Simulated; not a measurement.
# KCdF3 (Pm-3m): following an unstable mode

Aim: this structure of KCdF3 (Pm-3m) is to be tested for unstable modes, and one is followed downhill.

Program: an electronic-structure code. Level of theory: DFT PBEsol, scalar-relativistic, plane waves, PAW; PAW set soft_1. Results are calculated unless marked as measured.

## (1) The starting structure

The structure is cubic, space group Pm-3m (No. 221). Conventional cell: a = 4.385 Å, b = 4.385 Å, c = 4.385 Å, α = 90.00°, β = 90.00°, γ = 90.00°. Nearest to K lie 12 F at 3.10 Å. Cd has 6 F at 2.19 Å nearest. Nearest to F lie 2 Cd at 2.19 Å and 4 K at 3.10 Å. Farther neighbours and most contacts between anions are not listed.

As a file:

```cif
data_structure
_symmetry_space_group_name_H-M 'Pm-3m'
_symmetry_Int_Tables_number 221
_cell_length_a 4.3854
_cell_length_b 4.3854
_cell_length_c 4.3854
_cell_angle_alpha 90.000
_cell_angle_beta 90.000
_cell_angle_gamma 90.000
_cell_volume 84.34
loop_
_atom_site_label
_atom_site_type_symbol
_atom_site_symmetry_multiplicity
_atom_site_Wyckoff_symbol
_atom_site_fract_x
_atom_site_fract_y
_atom_site_fract_z
_atom_site_occupancy
K1 K 1 a 0.00000 0.00000 0.00000 1
Cd1 Cd 1 b 0.50000 0.50000 0.50000 1
F1 F 3 c 0.00000 0.50000 0.50000 1
```

## (2) Response at finite wavevector

The cell comes from relaxations at this level that are not shown. Stability and thermal properties need the whole zone. Linear response on a 4×4×4 q mesh gives force constants as far as a supercell of that size would, and the tensors from the zone-centre run are typed in so that the long-range dipole term is interpolated apart.

File input.yaml:

```yaml
crystal:
  lattice:
    - [4.3853585298, 0.0, 0.0]
    - [0.0, 4.3853585298, 0.0]
    - [0.0, 0.0, 4.3853585298]
  atoms:
    - { symbol: K, position: [0.0, 0.0, 0.0] }
    - { symbol: Cd, position: [0.5, 0.5, 0.5] }
    - { symbol: F, position: [0.0, 0.5, 0.5] }
    - { symbol: F, position: [0.5, 0.0, 0.5] }
    - { symbol: F, position: [0.5, 0.5, 0.0] }
kpoints:
  mp_grid: { grid: [8, 8, 8] }
hamiltonian:
  xc: pbesol
  pseudopotentials: { kind: paw, paw: { folder: soft_1 }, xc_functional: pbe }
scf:
  occupations: { method: fixed }
output:
  eigenvalues: true
phonons:
  method: dfpt
  qmesh: [4, 4, 4]
  temperatures: { t_max: 1000, t_step: 50 }
  qpath:
    path:
      - [[0.0, 0.0, 0.0], [0.0, 0.5, 0.0], [0.5, 0.5, 0.0], [0.0, 0.0, 0.0], [0.5, 0.5, 0.5], [0.0, 0.5, 0.0]]
      - [[0.5, 0.5, 0.5], [0.5, 0.5, 0.0]]
    npoints: 10
  non_analytic_term:
    high_frequency_dielectric_tensor: [[2.3682, 0.0, 0.0], [0.0, 2.3682, 0.0], [0.0, 0.0, 2.3682]]
    born_effective_charges:
      - { species: K, tensor: [[1.1973, 0.0, 0.0], [0.0, 1.1973, 0.0], [0.0, 0.0, 1.1973]] }
      - { species: Cd, tensor: [[2.324, 0.0, 0.0], [0.0, 2.324, 0.0], [0.0, 0.0, 2.324]] }
      - { species: F, tensor: [[-1.7887, 0.0, 0.0], [0.0, -0.8663, 0.0], [0.0, 0.0, -0.8663]] }
      - { species: F, tensor: [[-0.8663, 0.0, 0.0], [0.0, -1.7887, 0.0], [0.0, 0.0, -0.8663]] }
      - { species: F, tensor: [[-0.8663, 0.0, 0.0], [0.0, -0.8663, 0.0], [0.0, 0.0, -1.7887]] }
    source: "zone-centre run at this cell"
```

Run with:

```
$ dft run input.yaml --threads 4 --pin off --max-ram 10240MiB --backend cpu --events-out ev --progress --plain --runs-dir out
```

Numbers of over 12 decimals in the logs are rounded to 6 here.

Log:

```text
Engine: dft, aarch64-unknown-linux-gnu
Pseudopotentials: kind: paw
Pseudopotential: K, paw, valence charge 9, recommended cutoff 420 eV (normal), soft_1/K.paw
Pseudopotential: Cd, paw, valence charge 20, recommended cutoff 420 eV (normal), soft_1/Cd.paw
Pseudopotential: F, paw, valence charge 7, recommended cutoff 420 eV (normal), soft_1/F.paw
Functional definition: PBEsol
  exchange = pbesol_x
  correlation = pbesol_c
Crystal: 5 atoms, lattice volume = 84.336 Å³
Basis set: ecut = 420 eV, 1647 PW (Γ), exchange–correlation on 60×60×60 points (8 copies of the dense FFT grid, shifted against one another)
Bands: 30, of which v1, the nominal top of the filled ones, is band 25 counted from 1 (24 counted from 0)
Symmetry: 48 space group operations
k-points: 35 of 512
Non-local potential: K, projectors of the file, l = 0: 3, l = 1: 2, l = 2: 2
Non-local potential: Cd, projectors of the file, l = 0: 3, l = 1: 2, l = 2: 2, l = 3: 1
Non-local potential: F, projectors of the file, l = 0: 2, l = 1: 2, l = 2: 1
PAW form: soft (Blöchl's): semilocal exchange-correlation on the pseudo side does not see the compensation charge
PAW frozen core: K, regenerated for the run's functional, and the local potential with it (the file was generated under x = pbe(κ = 0.804, μ = 0.219515), c = pbe(β = 0.066725))
PAW frozen core: Cd, regenerated for the run's functional, and the local potential with it (the file was generated under x = pbe(κ = 0.804, μ = 0.219515), c = pbe(β = 0.066725))
PAW frozen core: F, regenerated for the run's functional, and the local potential with it (the file was generated under x = pbe(κ = 0.804, μ = 0.219515), c = pbe(β = 0.066725))
PAW one-centre angular grid: K, 110 points (default); XC on 64 Gauss nodes
PAW one-centre angular grid: Cd, 590 points (default); XC on 64 Gauss nodes
PAW one-centre angular grid: F, 110 points (default); XC on 64 Gauss nodes
Initial density: superposition of atomic densities (chi_scale 0.1, normalization cell, long waves kept (reshape's long-wave potential 0.00 eV rms))
Initial wavefunctions: pseudopotential atomic-orbital guess
Functional: x = pbesol(κ = 0.804, μ = 0.123457), c = pbesol(β = 0.046)
SCF iter   1: F=—  HF=-12114.354701 eV  |F-HF|=—  |Δ(HF+E_count)|=         —  Δρ=2.08e-1  dr2=3.07e1  ethr=3.10e-3  ⟨swp⟩=4.4  Hψ=3814  notcnv=0  defer=66
preconditioner: auto → Resta (q_TF=auto, 2.501 Å⁻¹)  ε∞=3.9  [insulator: Δε(μ)=0.662 eV  Ē_g=14.906 eV  n_scr=26 (ndim 8)  ℏωp=25.6 eV  f_vac=0.069  ε∞_Penn≈3.9]
SCF iter   2: F=—  HF=-12105.863084 eV  |F-HF|=—  |Δ(HF+E_count)|=    8.49e0  Δρ=7.21e-2  dr2=2.54e0  ethr=3.10e-3  ⟨swp⟩=3.9  Hψ=2828  notcnv=0  defer=92
SCF iter   3: F=—  HF=-12105.263606 eV  |F-HF|=—  |Δ(HF+E_count)|=   5.99e-1  Δρ=2.21e-2  dr2=4.88e-1  ethr=3.10e-3  ⟨swp⟩=2.0  Hψ=2146  notcnv=0  defer=59
SCF iter   4: F=—  HF=-12105.118534 eV  |F-HF|=—  |Δ(HF+E_count)|=   1.45e-1  Δρ=5.98e-3  dr2=4.24e-2  ethr=9.76e-4  ⟨swp⟩=2.7  Hψ=1912  notcnv=0  defer=92
SCF iter   5: F=—  HF=-12105.114991 eV  |F-HF|=—  |Δ(HF+E_count)|=   3.54e-3  Δρ=2.08e-3  dr2=3.58e-3  ethr=8.47e-5  ⟨swp⟩=2.3  Hψ=1926  notcnv=0  defer=97
SCF iter   6: F=—  HF=-12105.116637 eV  |F-HF|=—  |Δ(HF+E_count)|=   1.65e-3  Δρ=5.35e-4  dr2=1.77e-4  ethr=7.16e-6  ⟨swp⟩=2.9  Hψ=1862  notcnv=0  defer=99
SCF iter   7: F=—  HF=-12105.116761 eV  |F-HF|=—  |Δ(HF+E_count)|=   1.24e-4  Δρ=6.42e-5  dr2=2.67e-6  ethr=3.53e-7  ⟨swp⟩=2.0  Hψ=1916  notcnv=0  defer=97
SCF iter   8: F=—  HF=-12105.116769 eV  |F-HF|=—  |Δ(HF+E_count)|=   8.22e-6  Δρ=1.22e-5  dr2=1.14e-7  ethr=5.35e-9  ⟨swp⟩=2.0  Hψ=1698  notcnv=0  defer=55
SCF iter   9: F=—  HF=-12105.116770 eV  |F-HF|=—  |Δ(HF+E_count)|=   5.94e-7  Δρ=2.20e-6  dr2=4.76e-9  ethr=2.29e-10  ⟨swp⟩=2.0  Hψ=1733  notcnv=0  defer=66
SCF iter  10: F=—  HF=-12105.116770 eV  |F-HF|=—  |Δ(HF+E_count)|=   2.54e-8  Δρ=5.39e-7  dr2=3.54e-10  ethr=9.53e-12  ⟨swp⟩=2.0  Hψ=1695  notcnv=0  defer=71
SCF iter  11: F=—  HF=-12105.116770 eV  |F-HF|=—  |Δ(HF+E_count)|=  6.44e-10  Δρ=3.55e-7  dr2=7.73e-11  ethr=1.00e-12  ⟨swp⟩=2.0  Hψ=1625  notcnv=0  defer=71
SCF iter  12: F=-12105.116770 eV  HF=-12105.116770 eV  |F-HF|=3.64e-12  |Δ(HF+E_count)|=  1.46e-11  Δρ=8.08e-8  dr2=4.75e-12  ethr=1.00e-12  ⟨swp⟩=10.8  Hψ=5961  notcnv=0
SCF 1 converged in 12 iterations: F = -12105.116770 eV  dr2 = 4.75e-12
  greatest PAW one-centre occupation: 1.000 electrons in one spin orbital (limit 2), on the Cd atom at site 1 (counted from 0), in its partial waves of l = 1
NSCF: frozen V_eff on 35 k-points
NSCF: frozen V_eff on 125 k-points
DFPT response loops at q = (0, 0, 0) (fractional): preconditioner auto → none (the input reference at scf.mixing.eps_inf says where Resta's filter doesn't serve); β = 0.50; Broyden in place of MSR1
NSCF: frozen V_eff on 400 k-points
DFPT response loops at q = (0, 0, 0.25) (fractional): mixed as the last ones told, above
NSCF: frozen V_eff on 250 k-points
DFPT response loops at q = (0, 0, -0.5) (fractional): mixed as the last ones told, above
NSCF: frozen V_eff on 640 k-points
DFPT response loops at q = (0, 0.25, 0.25) (fractional): mixed as the last ones told, above
NSCF: frozen V_eff on 400 k-points
DFPT response loops at q = (0, 0.25, -0.5) (fractional): mixed as the last ones told, above
NSCF: frozen V_eff on 250 k-points
DFPT response loops at q = (0, -0.5, -0.5) (fractional): mixed as the last ones told, above
NSCF: frozen V_eff on 1024 k-points
DFPT response loops at q = (0.25, 0.25, 0.25) (fractional): mixed as the last ones told, above
NSCF: frozen V_eff on 640 k-points
DFPT response loops at q = (0.25, 0.25, -0.5) (fractional): mixed as the last ones told, above
NSCF: frozen V_eff on 400 k-points
DFPT response loops at q = (0.25, -0.5, -0.5) (fractional): mixed as the last ones told, above
NSCF: frozen V_eff on 250 k-points
DFPT response loops at q = (-0.5, -0.5, -0.5) (fractional): mixed as the last ones told, above
SCF converged after 12 iterations
Free energy (F): -12105.116770 eV
Harris-Foulkes:  -12105.116770 eV  (|F-HF|=3.64e-12)
Internal energy: -12105.116770 eV  (E = F + TS)
E sigma→0 (E₀):  -12105.116770 eV
Fermi energy:    3.943391 eV
--- Per-component energies (eV) ---
  E_band       = -697.681806
  E_kinetic    = 1286.147212
  E_local      = -6505.914962  (includes V_loc(G=0)·N_el)
  E_nonlocal   = 402.929763
  E_hartree    = 2789.877393
  E_xc         = -516.046956
  E_vxc        = -652.458316  (∫ρ·V_xc dr)
  E_paw        = -5388.352051  (= ΣΔE_a)
  E_vpaw       = -808.142396  (= ΣTr[D̂ρ^β])
  E_aug_tail   = 0.002202  (compensation charges beyond the density's cutoff)
  E_ewald      = -4174.336546
  E_core_change = 0.577174  (= ΣΔE_core)
  E_smearing   = -0.000000  (= −TS)
  E_closure    = -0.000000  (closes the sum)
  Σ components = -12105.116770   (vs F -12105.116770, Δ=0.00e0)
--- Band table (eV; the first three rows and the last of 35) ---
  k-point 0: bands = [... 21 lower, 2.1032, 2.1631, 2.1631, 2.1631, 6.9032, 12.1362, 12.1362, 12.5074, ... 1 higher]
  k-point 1: bands = [... 21 lower, 2.1114, 2.1256, 2.1738, 2.1738, 7.1701, 12.1583, 12.2339, 12.5995, ... 1 higher]
  k-point 2: bands = [... 21 lower, 2.1096, 2.1096, 2.2236, 2.2236, 7.8869, 11.8975, 12.4788, 13.1197, ... 1 higher]
  k-point 34: bands = [... 21 lower, 2.5232, 2.5232, 3.9434, 3.9434, 11.5804, 11.5804, 11.5804, 12.7265, ... 1 higher]
--- Phonons (Γ-DFPT): 4 representative perturbations + reference (Σ response iterations 13) ---
  ASR residual: 2.261e-4 → 0.000e0 eV/Å²; symmetrization residual: 8.838e-6 eV/Å²
  ASR residual per site (eV/Å²): 3.64e-5 1.31e-5 2.26e-4 2.26e-4 2.26e-4
  Γ frequencies (cm⁻¹): -42.28 -42.28 -42.28 0.00 0.00 0.00 33.47 33.47 33.47 124.46 124.46 124.46 426.91 426.91 426.91
--- Phonons (arbitrary-q DFPT): 10 irreducible q on the 4×4×4 mesh ---
  q = [0.0000, 0.0000, 0.0000] (star 1, of the zone-centre solve; hermiticity 1.56e-6, symmetrization 1.21e-11): -42.28 -42.28 -42.28 -0.00 0.00 0.00 33.47 33.47 33.47 124.46 124.46 124.46 426.91 426.91 426.91
  q = [0.0000, 0.0000, 0.2500] (star 6, 9 solved perturbations in 1560 linear systems a pass and spin channel, the states on 200 of 512 k-point pairs; hermiticity 7.22e-7, symmetrization 1.57e-12): -37.55 -37.55 17.76 17.76 49.64 56.79 56.79 81.76 116.87 116.87 119.38 195.73 426.49 426.49 469.61
  q = [0.0000, 0.0000, -0.5000] (star 3, 9 solved perturbations in 975 linear systems a pass and spin channel, the states on 125 of 512 k-point pairs; hermiticity 1.05e-6, symmetrization 7.88e-12): -30.99 -30.99 14.69 14.69 61.44 88.97 88.97 97.93 97.93 104.79 136.70 220.14 426.08 426.08 451.20
  q = [0.0000, 0.2500, 0.2500] (star 12, 9 solved perturbations in 2460 linear systems a pass and spin channel, the states on 320 of 512 k-point pairs; hermiticity 1.07e-6, symmetrization 1.31e-13): -59.05 -38.51 -28.76 42.40 45.03 58.50 80.86 103.01 109.93 123.14 161.42 195.86 385.31 426.08 484.88
  q = [0.0000, 0.2500, -0.5000] (star 12, 15 solved perturbations on 200 of 512 k-point pairs; hermiticity 8.73e-7, symmetrization 8.70e-13): -72.36 -32.29 -8.08 10.55 45.52 83.50 93.02 93.35 113.36 155.04 163.66 213.23 364.90 425.66 480.86
  q = [0.0000, -0.5000, -0.5000] (star 3, 9 solved perturbations in 975 linear systems a pass and spin channel, the states on 125 of 512 k-point pairs; hermiticity 8.99e-7, symmetrization 7.63e-13): -96.57 -45.85 -45.85 34.26 75.39 75.39 77.22 118.77 118.77 176.73 201.36 201.36 326.59 425.24 485.15
  q = [0.2500, 0.2500, 0.2500] (star 8, 4 solved perturbations in 1376 linear systems a pass and spin channel, the states on 512 of 512 k-point pairs; hermiticity 6.26e-7, symmetrization 2.13e-12): -64.21 -52.37 -52.37 4.14 4.14 57.53 116.72 116.72 124.65 156.93 156.93 194.59 384.78 384.78 498.27
  q = [0.2500, 0.2500, -0.5000] (star 12, 9 solved perturbations in 2460 linear systems a pass and spin channel, the states on 320 of 512 k-point pairs; hermiticity 7.52e-7, symmetrization 2.81e-12): -77.52 -64.05 -51.10 -22.64 20.03 45.08 118.14 138.19 147.65 155.51 169.12 206.74 355.53 384.24 498.75
  q = [0.2500, -0.5000, -0.5000] (star 6, 9 solved perturbations in 1560 linear systems a pass and spin channel, the states on 200 of 512 k-point pairs; hermiticity 6.41e-7, symmetrization 9.06e-13): -97.10 -70.40 -70.40 3.51 3.51 21.78 137.45 150.74 150.74 174.29 195.53 195.53 326.51 372.27 503.16
  q = [-0.5000, -0.5000, -0.5000] (star 1, 4 solved perturbations in 350 linear systems a pass and spin channel, the states on 125 of 512 k-point pairs; hermiticity 8.11e-10, symmetrization 7.77e-12): -97.64 -97.64 -97.64 -20.06 -20.06 -20.06 172.38 172.38 172.38 184.52 184.52 184.52 326.42 326.42 508.67
  sum rule: each row above includes the acoustic sum rule's correction from the zone centre's row sums; it moved no ω² by more than (1.80 cm⁻¹)²
  mesh force constants: q→R imaginary residual 7.19e-19; ASR residual 2.261e-4 → 0.000e0 eV/Å²; symmetrization residual 1.243e-14 eV/Å²
  interpolated dispersion: 63 rows × 15 modes
  density of states and harmonic sums: on the 16×16×16 q-mesh, interpolated from the force constants of a 4×4×4 supercell (with the dipole–dipole term of supplied tensors)
  largest difference from the sums on the solved wave vectors: F 1.30e-1 eV, S 1.47e-4 and C_V 1.79e-5 eV/K
  zero-point energy: 0.137848 eV/cell   skipped modes (ω ≤ 0): 551, of them read as no rigid motion or as one in doubt: 548 (3.341e0 modes/cell left out, lowest -97.64 cm⁻¹)   left out of the sums: 2.23e-1 of the cell's modes: C_V's classical limit lies that fraction below 3 k_B per atom; for a crystal, a wire or a layer, F and S can be off by more, and a phonons.interpolated_qmesh denser along its periods is the remedy for the sampling
```

Wall time 14 min (4 threads of Arm Neoverse V1, shared host); peak memory 2.9 GiB; 57 min of CPU time.

This step gave:

- gap on the k-mesh: 2.960 eV
- volume per atom: 16.87 Å³
- sum-rule residual before enforcement: 2.26e-4 eV/Å²
- lowest frequency on the path: -97.64 cm⁻¹
- point group: m-3m
- highest frequency on the path or at a solved wavevector: 508.7 cm⁻¹
- highest optical mode at the zone centre (no LO-TO term): 426.9 cm⁻¹
- lowest optical zone-centre mode: -42.28 cm⁻¹
- lowest mode on the q mesh (acoustic modes at Γ apart): -97.64 cm⁻¹

Frequencies (cm⁻¹) solved at each irreducible wavevector; negative means imaginary. Frequencies by wavevector, by row:

```csv
q in reciprocal lattice units,star,mode 1,mode 2,mode 3,mode 4,mode 13,mode 14,mode 15
0 0 0,1,-42.3,-42.3,-42.3,0,426.9,426.9,426.9
0 0 0.25,6,-37.5,-37.5,17.8,17.8,426.5,426.5,469.6
0 0 -0.5,3,-31,-31,14.7,14.7,426.1,426.1,451.2
0 0.25 0.25,12,-59,-38.5,-28.8,42.4,385.3,426.1,484.9
0 0.25 -0.5,12,-72.4,-32.3,-8.1,10.6,364.9,425.7,480.9
0 -0.5 -0.5,3,-96.6,-45.9,-45.9,34.3,326.6,425.2,485.1
0.25 0.25 0.25,8,-64.2,-52.4,-52.4,4.1,384.8,384.8,498.3
0.25 0.25 -0.5,12,-77.5,-64,-51.1,-22.6,355.5,384.2,498.8
0.25 -0.5 -0.5,6,-97.1,-70.4,-70.4,3.5,326.5,372.3,503.2
-0.5 -0.5 -0.5,1,-97.6,-97.6,-97.6,-20.1,326.4,326.4,508.7
```

Interpolated from a 4×4×4 q mesh, with the LO-TO term (at Γ the limit along the path; where Γ stands inside the path, tables give the limit on arrival). Phonon branches along the path, in cm⁻¹:

```csv
point,branch 1,branch 2,branch 3,branch 4,branch 12,branch 13,branch 14,branch 15
Γ,-42,-42,0,0,185,427,427,485
halfway,-38,-38,18,18,196,426,426,470
X,-31,-31,15,15,220,426,426,451
halfway,-72,-32,-8,11,213,365,426,481
M,-97,-46,-46,34,201,327,425,485
halfway,-59,-38,-29,42,196,385,426,485
Γ,-42,-42,0,0,185,427,427,485
halfway,-64,-52,-52,4,195,385,385,498
R,-98,-98,-98,-20,184,326,326,509
halfway,-78,-64,-51,-23,207,356,384,499
X,-31,-31,15,15,220,426,426,451
jump to R,-98,-98,-98,-20,184,326,326,509
halfway,-97,-70,-70,4,196,326,372,503
M,-97,-46,-46,34,201,327,425,485
```

Symmetry leaves 10 wavevectors to solve. The lowest mode among them, the acoustic zeros apart, lies at q = (-0.5, -0.5, -0.5) and is imaginary, 97.6i cm⁻¹, so the energy falls along it.

## (3) The mode frozen in, largest atomic shift 0 Å

The mode followed lies at q = (-0.5, -0.5, -0.5) with frequency 97.6i cm⁻¹ and is 3-fold degenerate, the softest among the wavevectors solved. At small amplitude the distorted cell has space group no. 167 by a symmetry search on the positions. The undistorted cell that holds it gives the zero of energy on the same k mesh.

System of this step: KCdF3. Symmetry: Pm-3m, No. 221, cubic system. Conventional cell: a = 4.385 Å, b = 4.385 Å, c = 4.385 Å, α = 90.00°, β = 90.00°, γ = 90.00°. K has 12 F at 3.10 Å nearest. Nearest to Cd lie 6 F at 2.19 Å. Nearest to F lie 2 Cd at 2.19 Å and 4 K at 3.10 Å. Farther neighbours and most contacts between anions are not listed.

File input.yaml:

```yaml
crystal:
  lattice:
    - [4.3853585298, 4.3853585298, 0.0]
    - [4.3853585298, 0.0, 4.3853585298]
    - [4.3853585298, 0.0, -4.3853585298]
  atoms:
    - { symbol: K, position: [0.0, 0.0, 0.0] }
    - { symbol: K, position: [0.0, 0.5, 0.5] }
    - { symbol: Cd, position: [0.5, 0.25, 0.75] }
    - { symbol: Cd, position: [0.5, 0.75, 0.25] }
    - { symbol: F, position: [0.5, 0.5, 0.0] }
    - { symbol: F, position: [0.5, 0.0, 0.5] }
    - { symbol: F, position: [0.0, 0.5, 0.0] }
    - { symbol: F, position: [0.0, 0.0, 0.5] }
    - { symbol: F, position: [0.5, 0.0, 1.0] }
    - { symbol: F, position: [0.5, 0.5, 0.5] }
kpoints:
  mp_grid: { grid: [6, 6, 6] }
hamiltonian:
  xc: pbesol
  pseudopotentials: { kind: paw, paw: { folder: soft_1 }, xc_functional: pbe }
scf:
  occupations: { method: gaussian, width: 0.02 }
output:
  forces: true
  stress: true
  eigenvalues: true
```

Log:

```text
[...]
Crystal: 10 atoms, lattice volume = 168.673 Å³
Basis set: ecut = 420 eV, 3287 PW (Γ), exchange–correlation on 90×90×90 points (8 copies of the dense FFT grid, shifted against one another)
Bands: 60, of which v1, the nominal top of the filled ones, is band 50 counted from 1 (49 counted from 0)
Symmetry: 96 space group operations
[...]
k-points: 16 of 216
[...]
k-point 0: bands = [... 46 lower, 2.5232, 2.5232, 3.9433, 3.9433, 6.9031, 11.5804, 11.5804, 11.5804, ... 4 higher]
  k-point 1: bands = [... 46 lower, 2.4617, 2.4938, 3.7709, 3.7709, 7.2491, 11.1794, 11.7893, 11.7893, ... 4 higher]
  k-point 2: bands = [... 46 lower, 2.4145, 2.4147, 3.3291, 3.3291, 8.1148, 10.3081, 12.2924, 12.2924, ... 4 higher]
  k-point 15: bands = [... 46 lower, 2.3399, 2.4430, 2.8312, 3.6218, 9.6793, 10.3086, 11.0437, 11.7039, ... 4 higher]
[key lines of the parts left out:]
SCF converged after 9 iterations
Free energy (F): -24210.233489 eV
Fermi energy:    5.423297 eV
P = ⅓ Tr σ = 0.0038 GPa (0.038 kbar)
```

Wall time 2.9 s (4 threads); peak memory 0.59 GiB; 11 s of CPU time.

Numbers from this step:

```yaml
pressure: 0.003767 GPa
energy_from_the_undistorted_cell: 0 meV/atom
```

At this level the gap is 2.96 eV on the k-mesh of the self-consistent run, which can miss the band edges.

(Part 1 of 2 ends here.)

[Logs are printed without paths, hosts, clocks, repeated set-up lines and the standing remarks that a program may print on its own settings, such as how far it seeks lower states.]

[Hosts, paths, dates, database ids (printed as entryN), source tags and the programs' standing remarks are cut or masked in the printed files.]
